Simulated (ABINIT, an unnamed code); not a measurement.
Two runs on K2LiGaF6 (Fm-3m).

```
K Li Ga F
1.0
     0.00000    4.05421    4.05421
     4.05421    0.00000    4.05421
     4.05421    4.05421    0.00000
K Li Ga F
2 1 1 6
Direct
  0.75000 0.75000 0.75000
  0.25000 0.25000 0.25000
  0.50000 0.50000 0.50000
  0.00000 0.00000 0.00000
  0.76151 0.23849 0.23849
  0.23849 0.23849 0.76151
  0.23849 0.76151 0.76151
  0.23849 0.76151 0.23849
  0.76151 0.23849 0.76151
  0.76151 0.76151 0.23849
```

The cell and positions are those that the Materials Project relaxed with its own functionals (PBE, PBE+U or r2SCAN), kept fixed.

The first (ABINIT, G0W0 on PBEsol, norm-conserving files, 2×2×2 mesh, 130 bands, screening to 114.3 eV, Godby-Needs plasmon pole) moved the gap on the mesh from 6.02 eV to 10.14 eV.

**Question.** What gap does the second give (unnamed code, G0W0 on PBEsol, norm-conserving files, 2×2×2 mesh, 130 bands, screening to 114.29 eV, contour deformation)?

10.22 eV, that is +0.07 eV from the first. These two treatments agree here; that need not hold for other pole counts or grids.

In the G0W0 run levels were corrected at 1 k point alone, so a gap called «on the mesh» is the least over those, and an edge elsewhere would be missed.

The 2×2×2 mesh is coarse for this cell (its supercell is 11 Å along the shortest edge). The RPA ε∞ on it, from the PBEsol start, is 2.09; such meshes misread the long-range screening, most where the gap is narrow.

Measured cost of this study's runs, whether or not they are used above (PBEsol, K2LiGaF6, 10 atoms), on shared hosts:

| program | run | k-mesh | cutoff | bands | empty bands | screening cutoff | frequencies | hardware | wall time |
| --- | --- | --- | --- | --- | --- | --- | --- | --- | --- |
| unnamed code | G0W0 | 2×2×2 | 1224.5 eV | – | 88 | 114.3 eV | contour deformation | 4 threads of Intel Xeon Platinum 8375C at 2.90GHz (Ice Lake) | 6.3 s |

Each time is that of one step. Some steps read the files of earlier runs, which need not all be listed here.

[Paths, hosts, dates, memory and timing lines, banners, echoed tables and standing remarks are left out of the program output.]

[Logs are printed without paths, hosts, clocks, repeated set-up lines and the standing remarks that a program may print on its own settings, such as how far it seeks lower states.]

[Runs of the session that timed out or met a known fault of the program may be left out.]

[Hosts, paths, dates, database ids (printed as entryN), source tags and the programs' standing remarks are cut or masked in the printed files.]

[G0W0 gaps are taken among the corrected bands and points alone; a level outside them can change the order at an edge.]

[Where the unnamed code stands beside ABINIT at settings called matched, ABINIT's density can come from a denser mesh and the files from another edition; pairs whose starting gaps differed by over 0.03 eV were left out, so agreement reads better than it is.]
